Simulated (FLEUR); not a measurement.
**GdS: one coupling from two orders, and a test**

Aim: get Heisenberg couplings of GdS from the energies of collinear orders, with pencil and paper, and test them on an order left out of the fit.

Main program and level: FLEUR MaX-R8.1; LDA (VWN) with U = 6.7 eV, J = 0.7 eV on Gd f; all-electron FLAPW, Dirac cores, scalar-relativistic bands.

## 1. Starting point

The structure is cubic, space group Fm-3m (No. 225). Conventional cell: a = 5.591 Å, b = 5.591 Å, c = 5.591 Å, α = 90.00°, β = 90.00°, γ = 90.00°. Nearest to Gd lie 6 S at 2.80 Å. Nearest to S lie 6 Gd at 2.80 Å. Farther neighbours and most contacts between anions are not listed.

The cell comes from a database of computed structures and need not be the stable phase.

## 2. The parallel order

All energies count from this run. The U counters the self-interaction that shrinks the moments of a localised shell.

The file n_mmp_mat seeds the f occupations with whole cubic orbitals by Hund's first rule, so that the U acts from the first pass. inpgen writes inp.xml from crystal.txt; cutoffs, mixing, functional, smearing and local orbitals are then set in the file. The k list default-1 (kpts.xml, not shown) is a Γ-centred 6×6×6 mesh; where the ranks do not divide the number of points, some are split in two of half the weight.

inp.xml reads:

```
<?xml version="1.0" encoding="UTF-8" standalone="no"?>
<fleurInput fleurInputVersion="0.39">
   <comment>
      GdS
   </comment>
   <calculationSetup>
      <cutoffs Kmax="3.69" Gmax="11.1" GmaxXC="11.1" numbands="0"/>
      <scfLoop itmax="130" minDistance="0.0001" maxIterBroyd="15" imix="Anderson" alpha="0.05" precondParam="0.0" spinf="2.0" sdNocoIR="T"/>
      <coreElectrons ctail="T" frcor="F" kcrel="0" coretail_lmax="0"/>
      <xcFunctional name="vwn" relativisticCorrections="F"/>
      <magnetism jspins="2"/>
      <soc l_soc="F" theta="0.0" phi="0.0" spav="F"/>
      <expertModes spex="0" secvar="F"/>
      <geometryOptimization l_f="F" forcealpha="1.0" forcemix="BFGS" epsdisp="0.00001" epsforce="0.00001"/>
      <ldaU l_linMix="F" mixParam="0.05" spinf="1.0"/>
   </calculationSetup>
   <cell>
      <bzIntegration valenceElectrons="24.0" mode="hist" fermiSmearingEnergy="0.00293995">
         <kPointListSelection listName="default-1"/>
         <xi:include xmlns:xi="http://www.w3.org/2001/XInclude" href="kpts.xml"> </xi:include>
      </bzIntegration>
      <xi:include xmlns:xi="http://www.w3.org/2001/XInclude" href="sym.xml"> </xi:include>
      <bulkLattice scale="1.0">
         <bravaisMatrix>
            <row-1>    0.0000000000000000     5.2829153233779733     5.2829153233779733</row-1>
            <row-2>    5.2829153233779733     0.0000000000000000     5.2829153233779733</row-2>
            <row-3>    5.2829153233779733     5.2829153233779733     0.0000000000000000</row-3>
         </bravaisMatrix>
      </bulkLattice>
   </cell>
   <atomSpecies>
      <species name="Gadolinium7.000" element="Gd" atomicNumber="64">
         <mtSphere radius="2.8" gridPoints="925" logIncrement="0.014"/>
         <atomicCutoffs lmax="10" lnonsphr="8"/>
         <electronConfig flipSpins="F">
            <coreConfig>(1s1/2) (2s1/2) (2p1/2) (2p3/2) (3s1/2) (3p1/2) (3p3/2) (4s1/2) (3d3/2) (3d5/2) (4p1/2) (4p3/2) (4d3/2) (4d5/2)</coreConfig>
            <valenceConfig>(5s1/2) (5p1/2) (5p3/2) (6s1/2) (4f5/2) (4f7/2) (5d3/2) (5d5/2)</valenceConfig>
            <stateOccupation state="(4f5/2)" spinUp="2.5" spinDown="0.5"/>
            <stateOccupation state="(4f7/2)" spinUp="4.0" spinDown="0.0"/>
            <stateOccupation state="(5d3/2)" spinUp="0.4" spinDown="0.0"/>
            <stateOccupation state="(5d5/2)" spinUp="0.6" spinDown="0.0"/>
         </electronConfig>
         <energyParameters s="6" p="6" d="5" f="4"/>
         <ldaU l="3" U="6.7" J="0.7" l_amf="F"/>
         <lo type="SCLO" l="0" n="5" eDeriv="0"/>
         <lo type="SCLO" l="1" n="5" eDeriv="0"/>
      </species>
      <species name="Sulfur (S)" element="S" atomicNumber="16">
         <mtSphere radius="2.03" gridPoints="671" logIncrement="0.017"/>
         <atomicCutoffs lmax="8" lnonsphr="6"/>
         <electronConfig flipSpins="F">
            <coreConfig>(1s1/2) (2s1/2) (2p1/2) (2p3/2)</coreConfig>
            <valenceConfig>(3s1/2) (3p1/2) (3p3/2)</valenceConfig>
            <stateOccupation state="(3p1/2)" spinUp="0.666667" spinDown="0.666667"/>
            <stateOccupation state="(3p3/2)" spinUp="1.333333" spinDown="1.333333"/>
         </electronConfig>
         <energyParameters s="3" p="3" d="3" f="4"/>
      </species>
   </atomSpecies>
   <atomGroups>
      <atomGroup species="Gadolinium7.000">
         <relPos label="                   1">.0000000000 .0000000000 .0000000000</relPos>
         <force calculate="T" relaxXYZ="TTT"/>
      </atomGroup>
      <atomGroup species="Sulfur (S)">
         <relPos label="                   2">1.000/2.000 1.000/2.000 1.000/2.000</relPos>
         <force calculate="T" relaxXYZ="TTT"/>
      </atomGroup>
   </atomGroups>
   <output dos="F" band="F" slice="F">
      <bandDOS minEnergy="-.5*Htr" maxEnergy="0.5*Htr" sigma="0.015" storeEVData="T"/>
      <plotting iplot="0" polar="F">
         <plot TwoD="T" vec1="  1.0  0.0  0.0" vec2="  0.0  1.0  0.0" vec3="  0.0  0.0  1.0" zero="  0.0  0.0  0.0" file="plot"/>
      </plotting>
      <moessbauerParams electricFieldGradient="F" isomerShift="F" coreHyperfine="F" valenceHyperfine="F"/>
   </output>
</fleurInput>
```

crystal.txt reads:

```
GdS
&input film=F cartesian=F /
0.00000000000  2.79559839630  2.79559839630
2.79559839630  0.00000000000  2.79559839630
2.79559839630  2.79559839630  0.00000000000
1.8897261246
1.0 1.0 1.0

2
64 0.00000000000  0.00000000000  0.00000000000 : 7.000
16 0.50000000000  0.50000000000  0.50000000000

&kpt div1=6 div2=6 div3=6 gamma=T /
```

Started as:

```bash
$ OMP_NUM_THREADS=1 inpgen -f crystal.txt > inpgen.log  # inp.xml is then edited as shown
$ OMP_NUM_THREADS=1 mpirun -n 4 fleur_MPI > fleur.log
```

The log of the run:

```text
Welcome to FLEUR        (www.flapw.de)
      MaX-Release 8.1          (www.max-centre.eu)

 ========== k-point set info ==========
 Selected k-point list: default-1
 k-point list type: mesh
 6 x 6 x 6
 Number of k points: 16

 [... set-up left out ...]
 Iteration:     1   Distance:      23.33900686 me/bohr^3
 Iteration:     2   Distance:      22.30260126 me/bohr^3
 Iteration:     3   Distance:       7.10310655 me/bohr^3
 Iteration:     4   Distance:       3.25902151 me/bohr^3
 Iteration:     5   Distance:       1.29480940 me/bohr^3
[...]
[... left out ...]
            <freeEnergy value="-11671.1877719286"/>
            <extrapolationTo0K value="-11671.1875470909"/>
         </totalEnergy>
         [... left out ...]
         <ldaUDensityMatrixConvergence>
            <distance spin="1" distance="0.000000"/>
            <distance spin="2" distance="0.000000"/>
         </ldaUDensityMatrixConvergence>
         <densityConvergence units="me/bohr^3">
            <chargeDensity spin="1" distance="0.0000217562"/>
            <chargeDensity spin="2" distance="0.0000184892"/>
            <overallChargeDensity distance="0.0000336041"/>
            <spinDensity distance="0.0000223858"/>
         </densityConvergence>
      </iteration>
```

The job ended after 7.4 s (4 MPI ranks of Arm Neoverse V1, shared host; peak memory 0.23 GiB).

Spin moment in the muffin-tin sphere by atom:

| atom | spin moment in the muffin-tin sphere (μB) |
| --- | --- |
| Gd1 | 7.06 |
| S2 | -0.04 |

This step gave:

```
free energy                                                       : -317589.1984 eV
program's band gap on this mesh (in a metal only a level spacing) : 0 eV
magnetization                                                     : 7.086 μB
final state                                                       : ferromagnetic
```

After 15 cycles the largest moment stands at 7.06 μB.

## 3. The orders used for the fit

The other orders were run with the same settings, on meshes that hold the same points. Free energies are divided by the number of Gd atoms; q is in fractions of the reciprocal vectors of the first run's cell.

| order | atoms | mesh | free energy (eV) | eV per Gd | largest moment (μB) |
| --- | --- | --- | --- | --- | --- |
| F + | 2 | 6×6×6 | -317589.1984 | -317589.1984 | 7.06 |
| AF q=(0,0,1/2) +- | 4 | 6×6×3 | -635178.4442 | -317589.2221 | 7.14 |

## 4. Counting neighbours

With E = −Σ J e_i·e_j over ordered pairs of unit vectors, turning a neighbour from parallel to opposed costs 2J a Gd atom. So an order lies 2 Σ n J over the parallel one, n being the opposed neighbours in each shell.

| shell | distance (Å) | neighbours | opposed in AF q=(0,0,1/2) +- | opposed in AF q=(0,1/2,1/2) +- |
| --- | --- | --- | --- | --- |
| J1 | 3.95 | 12 | 6 | 8 |
| J2 | 5.59 | 6 | 6 | 0 |

Only J1 is kept.

## 5. Solving

```
2 × 6 × J1 = -23.7 meV    (AF q=(0,0,1/2) +-)
J1 = -1.98 meV
```

## 6. The test

The couplings now give the orders that were left out:

```
2 × 8 × (-1.98) = -31.7 meV    (AF q=(0,1/2,1/2) +-)
```

The runs themselves:

| order | atoms | mesh | free energy (eV) | eV per Gd | largest moment (μB) | over the parallel order (meV) | foretold (meV) |
| --- | --- | --- | --- | --- | --- | --- | --- |
| AF q=(0,1/2,1/2) +- | 4 | 6×3×6 | -635178.4133 | -317589.2066 | 7.09 | -8.2 | -31.7 |

## 7. One more shell

One try is to add the next shell, though changing moments can also cause the miss. Both differences then fix both couplings, and no order is left for a test.

```
2 × 6 × J1 + 2 × 6 × J2 = -23.7 meV    (AF q=(0,0,1/2) +-)
2 × 8 × J1 = -8.2 meV    (AF q=(0,1/2,1/2) +-)
J1 = -0.51 meV
J2 = -1.46 meV
```

## 8. Summary of results

```json
{
 "effective coupling of the reversed pairs, counted on J1 (Gd–Gd at 3.95 Å)": "-1.98 meV",
 "largest miss on the orders left out": "23 meV",
 "J1 with two shells": "-0.51 meV",
 "J2 with two shells": "-1.46 meV"
}
```

**Reading.** The model misses the order left out by 23 meV, 99 % of the largest distance from the parallel order, so it fails: these couplings alone don't describe the crystal. With the next shell added the couplings are J1 = -0.51 and J2 = -1.46 meV, untested. The largest moments of the orders differ by 1.1 % of the greatest. One difference fixes one number: it sums all reversed shells and need not be the coupling of the nearest one, even in sign. The f shell is half filled, so the spin-only picture is fair.

[Logs and program files are shortened in this print: banners, set-up blocks, solver, clock and traceback lines can be left out without a mark of their own.]

[Logs are printed without paths, hosts, clocks, repeated set-up lines and the standing remarks that a program may print on its own settings, such as how far it seeks lower states.]

[Hosts, paths, dates, database ids (printed as entryN), source tags and the programs' standing remarks are cut or masked in the printed files.]

[Where a cell is said to come from a database of computed structures, the database is the Materials Project.]
